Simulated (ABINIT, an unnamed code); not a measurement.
# Mo (Im-3m): electron-phonon coupling, part 5 of 6

Aim: phonons of metallic Mo (Im-3m) and how strongly they couple to the electrons.

ABINIT 10.8.3; DFT PBE, scalar-relativistic, plane waves, PseudoDojo norm-conserving pseudopotentials.

So far, electron-phonon coupling constant: step 10 (coupling on the Fermi surface) 0.484. Also logarithmic mean frequency weighted by the coupling (K): step 10 278. The relaxed cell has a = 3.162 Å (conventional setting).

## 11. Coupling on the Fermi surface

The same sum with Gaussians of 0.14 eV shows how far λ hangs on the way of summing.

File eph.abi:

```
# electron-phonon driver
optdriver 7
eph_task 1
getwfk_filepath "nscfo_WFK"
getddb_filepath "all_DDB"
getdvdb_filepath "all_DVDB"
ddb_ngqpt 4 4 4
eph_intmeth 1
eph_fsmear 0.005
eph_fsewin 0.15
symdynmat 0
dipdip 0
dipquad 0
quadquad 0
ph_ngqpt 12 12 12
ph_nqshift 1
ph_qshift 0.0 0.0 0.0
ph_intmeth 1
ph_smear 3.0 meV
ph_ndivsm 8
ph_nqpath 6
ph_qpath 
    0.0 0.0 0.0
    0.5 -0.5 0.5
    0.0 0.0 0.5
    0.0 0.0 0.0
    0.25 0.25 0.25
    0.5 -0.5 0.5
prtphdos 0

# basis, mesh and filling
ecut 36.0
ngkpt 32 32 32
nshiftk 1
shiftk 0.0 0.0 0.0
istwfk *1
occopt 7
tsmear 0.01
nband 13
nstep 100
diemac 1000000.0
prtebands 0
prtgsr 0

# cell and atoms
acell 5.174157669 5.174157669 5.174157669
rprim 
    -0.5773502692 0.5773502692 0.5773502692
    0.5773502692 -0.5773502692 0.5773502692
    0.5773502692 0.5773502692 -0.5773502692
ntypat 1
znucl 42
natom 1
typat 1
xred 
    0.0 0.0 0.0
pp_dirpath "./pseudo"
pseudos "Mo.upf"
```

Command:

```bash
> OMP_NUM_THREADS=1 mpirun -n 16 abinit eph.abi > eph.log
```

eph.abo, the main output file:

```text
[banners, grids, parts of the stress and lines that vanish by symmetry left out]
- input  file    -> eph.abi
- output file    -> eph.abo
- root for input  files -> ephi
- root for output files -> epho

 Symmetries : space group Im -3 m (#229); Bravais cI (body-center cubic)
================================================================================
 Values of the parameters that define the memory need of the present run
     intxc =       0    ionmov =       0      iscf =       7    lmnmax =       6
     lnmax =       6     mgfft =      30  mpssoang =       3    mqgrid =    3001
     natom =       1  nloc_mem =       1    nspden =       1   nspinor =       1
    nsppol =       1      nsym =      48    n1xccc =    2501    ntypat =       1
    occopt =       7   xclevel =       2
-    mband =          13        mffmem =           1         mkmem =          57
       mpw =        1144          nfft =       27000          nkpt =         897
================================================================================
================================================================================

--------------------------------------------------------------------------------
------------- Echo of variables that govern the present computation ------------
--------------------------------------------------------------------------------
-
- outvars: echo of selected default values
-   iomode0 =  0 , fftalg0 =312 , wfoptalg0 =  0
-
- outvars: echo of global parameters not present in the input file
-  max_nthreads =    1
-
 -outvars: echo values of preprocessed input variables --------
            acell      5.1741576690E+00  5.1741576690E+00  5.1741576690E+00 Bohr
              amu      9.59400000E+01
        ddb_ngqpt        4    4    4
           dipdip           0
          dipquad           0
             ecut      3.60000000E+01 Hartree
       eph_fsewin      1.50000000E-01 Hartree
       eph_fsmear      5.00000000E-03 Hartree
      eph_intmeth           1
-          fftalg         312
           istwfk        1    0    0    0    0    0    0    0    0    0
                         0    0    0    0    0    0    1    0    0    0
                         0    0    0    0    0    0    0    0    0    0
                         0    0    0    0    0    0    0    0    0    0
                         0    0    0    0    0    0    0    0    0    0
                       outvar_i_n : Printing only first  50 k-points.
              ixc     -101130
              kpt      0.00000000E+00  0.00000000E+00  0.00000000E+00
                       3.12500000E-02  0.00000000E+00  0.00000000E+00
                       6.25000000E-02  0.00000000E+00  0.00000000E+00
                       9.37500000E-02  0.00000000E+00  0.00000000E+00
                       [...]
                       outvar_i_n : Printing only first  50 k-points.
         kptrlatt       32    0    0      0   32    0      0    0   32
          kptrlen      1.65573045E+02
P           mkmem          57
            natom           1
            nband          13
            ngfft          30      30      30
             nkpt         897
            nstep         100
             nsym          48
           ntypat           1
              occ      2.000000  2.000000  2.000000  2.000000  2.000000  2.000000
                       2.000000  0.000000  0.000000  0.000000  0.000000  0.000000
                       0.000000
                       2.000000  2.000000  2.000000  2.000000  2.000000  2.000000
                       [...]
                       prtocc : prtvol=0, do not print more k-points.
           occopt           7
        optdriver           7
       ph_intmeth        1
        ph_ndivsm           8
         ph_ngqpt       12   12   12
        ph_nqpath           6
         ph_smear      1.10247967E-04 Hartree
        prtebands           0
           prtgsr           0
         prtphdos           0
         quadquad           0
            rprim     -5.7735026920E-01  5.7735026920E-01  5.7735026920E-01
                       5.7735026920E-01 -5.7735026920E-01  5.7735026920E-01
                       5.7735026920E-01  5.7735026920E-01 -5.7735026920E-01
          spgroup         229
        symdynmat        0
           symrel      1  0  0   0  1  0   0  0  1      -1  0  0   0 -1  0   0  0 -1
                      -1 -1 -1   0  0  1   0  1  0       1  1  1   0  0 -1   0 -1  0
                       0  1  0   1  0  0  -1 -1 -1       0 -1  0  -1  0  0   1  1  1
                       0  0  1  -1 -1 -1   1  0  0       0  0 -1   1  1  1  -1  0  0
                       [...]
            typat      1
              wtk        0.00003    0.00037    0.00037    0.00037    0.00037    0.00037
                         0.00037    0.00037    0.00037    0.00037    0.00037    0.00037
                         0.00037    0.00037    0.00037    0.00037    0.00018    0.00073
                         0.00146    0.00146    0.00146    0.00146    0.00146    0.00146
                       [...]
                       outvars : Printing only first  50 k-points.
            znucl       42.00000

================================================================================

 chkinp: Checking input parameters for consistency.

================================================================================
== DATASET  1 ==================================================================
-   mpi_nproc: 16, omp_nthreads: 1 (-1 if OMP is not activated)

--- !DatasetInfo
iteration_state: {dtset: 1, }
dimensions: {natom: 1, nkpt: 897, mband: 13, nsppol: 1, nspinor: 1, nspden: 1, mpw: 1144, }
cutoff_energies: {ecut:  36.0, pawecutdg:  -1.0, }
electrons: {nelect:   1.40000000E+01, charge:   0.00000000E+00, occopt:   7.00000000E+00, tsmear:   1.00000000E-02, }
meta: {optdriver: 7, eph_task: 1, }
...

 mkfilename: getwfk from: nscfo_WFK

 mkfilename: getddb from: all_DDB

 mkfilename: getdvdb from: all_DVDB

- Reading GS states from WFK file: nscfo_WFK
- Reading DDB from file: all_DDB
- Reading DVDB from file: all_DVDB

  ==== Info on the Cryst% object ====
 Real(R)+Recip(G) space primitive vectors, cartesian coordinates (Bohr,Bohr^-1):
 R(1)= -2.9873013  2.9873013  2.9873013  G(1)=  0.0000000  0.1673751  0.1673751
 R(2)=  2.9873013 -2.9873013  2.9873013  G(2)=  0.1673751  0.0000000  0.1673751
 R(3)=  2.9873013  2.9873013 -2.9873013  G(3)=  0.1673751  0.1673751  0.0000000
 Unit cell volume ucvol=  1.0663434E+02 bohr^3
 Angles (23,13,12)=  1.09471221E+02  1.09471221E+02  1.09471221E+02 degrees
 Time-reversal symmetry is present
 Reduced atomic positions [iatom, xred, symbol]:
    1)    0.0000000  0.0000000  0.0000000  Mo

 DDB file with 8 blocks has been read.
- Cannot find dielectric tensor and Born effective charges in DDB file: all_DDB
 Values initialized with zeros.
- Cannot find quadrupole tensor in DDB file: all_DDB
 Values initialized with zeros.
       Homogeneous q point set in the B.Z.
 Grid q points  :       64
  1)   0.00000000E+00  0.00000000E+00  0.00000000E+00
  2)   2.50000000E-01  0.00000000E+00  0.00000000E+00
  3)   5.00000000E-01  0.00000000E+00  0.00000000E+00
  4)  -2.50000000E-01  0.00000000E+00  0.00000000E+00
  5)   0.00000000E+00  2.50000000E-01  0.00000000E+00
  6)   2.50000000E-01  2.50000000E-01  0.00000000E+00
  7)   5.00000000E-01  2.50000000E-01  0.00000000E+00
  8)  -2.50000000E-01  2.50000000E-01  0.00000000E+00
  9)   0.00000000E+00  5.00000000E-01  0.00000000E+00
 10)   2.50000000E-01  5.00000000E-01  0.00000000E+00
 11)   5.00000000E-01  5.00000000E-01  0.00000000E+00
 12)  -2.50000000E-01  5.00000000E-01  0.00000000E+00
 13)   0.00000000E+00 -2.50000000E-01  0.00000000E+00
 14)   2.50000000E-01 -2.50000000E-01  0.00000000E+00
[...]
58)   2.50000000E-01  5.00000000E-01 -2.50000000E-01
 59)   5.00000000E-01  5.00000000E-01 -2.50000000E-01
 60)  -2.50000000E-01  5.00000000E-01 -2.50000000E-01
 61)   0.00000000E+00 -2.50000000E-01 -2.50000000E-01
 62)   2.50000000E-01 -2.50000000E-01 -2.50000000E-01
 63)   5.00000000E-01 -2.50000000E-01 -2.50000000E-01
 64)  -2.50000000E-01 -2.50000000E-01 -2.50000000E-01

 The interatomic forces have been obtained

--- Pseudopotential description ------------------------------------------------
- pspini: atom type   1  psp file is ./pseudo/Mo.upf

   2.23397132E+02                                ecore*ucvol(ha*bohr**3)
--------------------------------------------------------------------------------

 Linear tetrahedron method.
 Mesh step:  10.0 (meV) with npts: 9036
 From emin: -48.7 to emax:  41.7 (eV)
 Number of k-points in the IBZ: 897
 Fermi level:   1.70562084E+01 (eV)
 Total electron DOS at Fermi level in states/eV:   5.87875825E-01
 Total number of electrons at eF:   14.0

- Writing electron DOS to file: epho_EDOS

 ==== Fermi surface info ====
 FS integration done with gaussian method and broadening:  0.1 (meV)
 Total number of k-points in the full mesh: 32768
 For spin: 1
    Number of BZ k-points close to the Fermi surface: 32768 [100.0 %]
    Maximum number of bands crossing the Fermi level: 6
    min band: 5
    Max band: 10

 q-point =    0.000000E+00    0.000000E+00    0.000000E+00
 Mode number    Frequency (Ha)  Linewidth (Ha)  Lambda(q,n)
    1        0.000000E+00    0.000000E+00    0.000000E+00
    2        0.000000E+00    0.000000E+00    0.000000E+00
    3        0.000000E+00    0.000000E+00    0.000000E+00

 q-point =    2.500000E-01    0.000000E+00    0.000000E+00
 Mode number    Frequency (Ha)  Linewidth (Ha)  Lambda(q,n)
    1        5.158080E-04    8.571407E-07    6.410468E-02
    2        5.952586E-04    1.680940E-06    9.439628E-02
    3        8.805131E-04    4.597776E-06    1.180022E-01

 q-point =    5.000000E-01    0.000000E+00    0.000000E+00
 Mode number    Frequency (Ha)  Linewidth (Ha)  Lambda(q,n)
    1        6.689101E-04    1.860580E-05    8.274215E-01
    2        8.781927E-04    2.485471E-06    6.412729E-02
    3        1.177715E-03    1.061716E-05    1.523145E-01

 q-point =    2.500000E-01    2.500000E-01    0.000000E+00
 Mode number    Frequency (Ha)  Linewidth (Ha)  Lambda(q,n)
    1        8.307862E-04    5.356314E-06    1.544192E-01
    2        8.938715E-04    3.889266E-06    9.685709E-02
    3        1.060127E-03    4.125826E-06    7.304806E-02

 q-point =    2.500000E-01    2.500000E-01    2.500000E-01
 Mode number    Frequency (Ha)  Linewidth (Ha)  Lambda(q,n)
    1        9.509426E-04    1.034499E-05    2.276331E-01
    2        9.509426E-04    1.034499E-05    2.276331E-01
[...]
q-point =   -2.500000E-01    2.500000E-01    2.500000E-01
 Mode number    Frequency (Ha)  Linewidth (Ha)  Lambda(q,n)
[...]
3        1.075235E-03    1.091899E-05    1.879271E-01

 q-point =    5.000000E-01    5.000000E-01    2.500000E-01
 Mode number    Frequency (Ha)  Linewidth (Ha)  Lambda(q,n)
    1        7.790687E-04    1.938408E-05    6.354884E-01
    2        9.703835E-04    1.037595E-05    2.192577E-01
    3        1.050637E-03    1.061176E-05    1.912915E-01

 q-point =    5.000000E-01    5.000000E-01    5.000000E-01
 Mode number    Frequency (Ha)  Linewidth (Ha)  Lambda(q,n)
    1        8.139036E-04    3.579556E-05    1.075219E+00
    2        8.139036E-04    3.579556E-05    1.075219E+00
    3        8.139036E-04    3.579560E-05    1.075221E+00

 lambda=   0.5985

== END DATASET(S) ==============================================================
================================================================================

 -outvars: echo values of variables after computation
            acell      5.1741576690E+00  5.1741576690E+00  5.1741576690E+00 Bohr
           etotal      0.0000000000E+00
            fcart      0.0000000000E+00  0.0000000000E+00  0.0000000000E+00
           strten      0.0000000000E+00  0.0000000000E+00  0.0000000000E+00
================================================================================
```

Numbers from this step:

```
electron-phonon coupling constant                   : 0.5985
logarithmic mean frequency weighted by the coupling : 258.8 K
```

Couplings of single modes at the solved wavevectors; frequencies and widths converted from Hartree. Mode couplings:

```
  q (fractions)  mode  frequency (cm⁻¹)  lambda  linewidth (GHz)
       0.25 0 0     1             113.2  0.0641             5.64
       0.25 0 0     2             130.6  0.0944            11.06
       0.25 0 0     3             193.3   0.118            30.25
        0.5 0 0     1             146.8  0.8274            122.4
        0.5 0 0     2             192.7  0.0641            16.35
        0.5 0 0     3             258.5  0.1523            69.86
    0.25 0.25 0     1             182.3  0.1544            35.24
    0.25 0.25 0     2             196.2  0.0969            25.59
    0.25 0.25 0     3             232.7   0.073            27.15
 0.25 0.25 0.25     1             208.7  0.2276            68.07
 0.25 0.25 0.25     2             208.7  0.2276            68.07
 0.25 0.25 0.25     3             208.7  0.2276            68.07
-0.25 0.25 0.25     1             146.4  0.2223            32.72
-0.25 0.25 0.25     2             146.4  0.2223            32.72
-0.25 0.25 0.25     3               236  0.1879            71.84
   0.5 0.5 0.25     1               171  0.6355            127.5
   0.5 0.5 0.25     2               213  0.2193            68.27
   0.5 0.5 0.25     3             230.6  0.1913            69.82
    0.5 0.5 0.5     1             178.6   1.075            235.5
    0.5 0.5 0.5     2             178.6   1.075            235.5
    0.5 0.5 0.5     3             178.6   1.075            235.5
```

ω_log is not in the output file: it is worked out here from the mode couplings with the weights of the stars. The run also writes an interpolated α²F; it is smeared by 3 meV, which distorts soft spectra, and is not used here.

λ sums to 0.60 on the q mesh, where the acoustic modes at Γ count as zero, against 0.48 by tetrahedra; the strongest single coupling, 1.1, is that of mode 1 at q = (0.5 0.5 0.5).

## 12. Coupling on the Fermi surface

The same sum with Gaussians of 0.27 eV shows how far λ hangs on the way of summing.

Edit eph.abi of step 11 so:

```diff
@@ -8,3 +8,3 @@
 eph_intmeth 1
-eph_fsmear 0.005
+eph_fsmear 0.01
 eph_fsewin 0.15
```

eph.abo, the main output file:

```text
[banners, grids, parts of the stress and lines that vanish by symmetry left out]
- input  file    -> eph.abi
- output file    -> eph.abo
- root for input  files -> ephi
[...]
Symmetries : space group Im -3 m (#229); Bravais cI (body-center cubic)
[...]
mpw =        1144          nfft =       27000          nkpt =         897
[...]
== DATASET  1 ==================================================================
[...]
cutoff_energies: {ecut:  36.0, pawecutdg:  -1.0, }
[...]
Total number of k-points in the full mesh: 32768
[...]
lambda=   0.5927
[...]
fcart      0.0000000000E+00  0.0000000000E+00  0.0000000000E+00
           strten      0.0000000000E+00  0.0000000000E+00  0.0000000000E+00
================================================================================

[key lines of the parts left out:]
Fermi level:   1.70562084E+01 (eV)
```

Read from the output:

```yaml
electron_phonon_coupling_constant: 0.5927
logarithmic_mean_frequency_weighted_by_the_coupling: 258.2 K
```

Couplings of single modes at the solved wavevectors; frequencies and widths converted from Hartree. Mode couplings:

```
  q (fractions)  mode  frequency (cm⁻¹)  lambda  linewidth (GHz)
       0.25 0 0     1             113.2  0.0965             8.49
       0.25 0 0     2             130.6  0.1063            12.46
       0.25 0 0     3             193.3  0.1224            31.39
        0.5 0 0     1             146.8  0.7988            118.2
        0.5 0 0     2             192.7  0.0634            16.16
        0.5 0 0     3             258.5    0.11            50.47
    0.25 0.25 0     1             182.3  0.1436            32.78
    0.25 0.25 0     2             196.2  0.1003             26.5
    0.25 0.25 0     3             232.7  0.0916            34.03
 0.25 0.25 0.25     1             208.7  0.2125            63.54
 0.25 0.25 0.25     2             208.7  0.2125            63.54
 0.25 0.25 0.25     3             208.7  0.2125            63.54
-0.25 0.25 0.25     1             146.4  0.2681            39.45
-0.25 0.25 0.25     2             146.4  0.2681            39.45
-0.25 0.25 0.25     3               236  0.1843            70.46
   0.5 0.5 0.25     1               171  0.5108            102.5
   0.5 0.5 0.25     2               213  0.2661            82.86
   0.5 0.5 0.25     3             230.6   0.202            73.72
    0.5 0.5 0.5     1             178.6  0.9347            204.8
    0.5 0.5 0.5     2             178.6  0.9347            204.8
    0.5 0.5 0.5     3             178.6  0.9347            204.8
```

ω_log is not in the output file: it is worked out here from the mode couplings with the weights of the stars. The run also writes an interpolated α²F; it is smeared by 3 meV, which distorts soft spectra, and is not used here.

λ sums to 0.59 on the q mesh, where the acoustic modes at Γ count as zero, against 0.48 by tetrahedra; the strongest single coupling, 0.93, is that of mode 1 at q = (0.5 0.5 0.5).

## 13. The ways of summing compared

On a dense enough mesh, tetrahedra and narrow Gaussians give the same coupling.

λ by way of summing:

```
Fermi-surface sums  lambda (q mesh)  ω_log (K)
        tetrahedra           0.4844      277.5
 Gaussian 0.005 Ha           0.5985      258.8
  Gaussian 0.01 Ha           0.5927      258.2
```

An estimate of Tc was made after this but is left out: it hangs exponentially on λ, which these sums or this cell don't settle.

On the q mesh λ spans 0.48 to 0.60, the two Gaussian sums agreeing with each other and not with the tetrahedra, so it is not settled.

(Part 5 of 6 ends here.)

[Host names and launcher messages were left out of these logs when they were recorded.]

[Logs are printed without paths, hosts, clocks, repeated set-up lines and the standing remarks that a program may print on its own settings, such as how far it seeks lower states.]

[Hosts, paths, dates, database ids (printed as entryN), source tags and the programs' standing remarks are cut or masked in the printed files.]
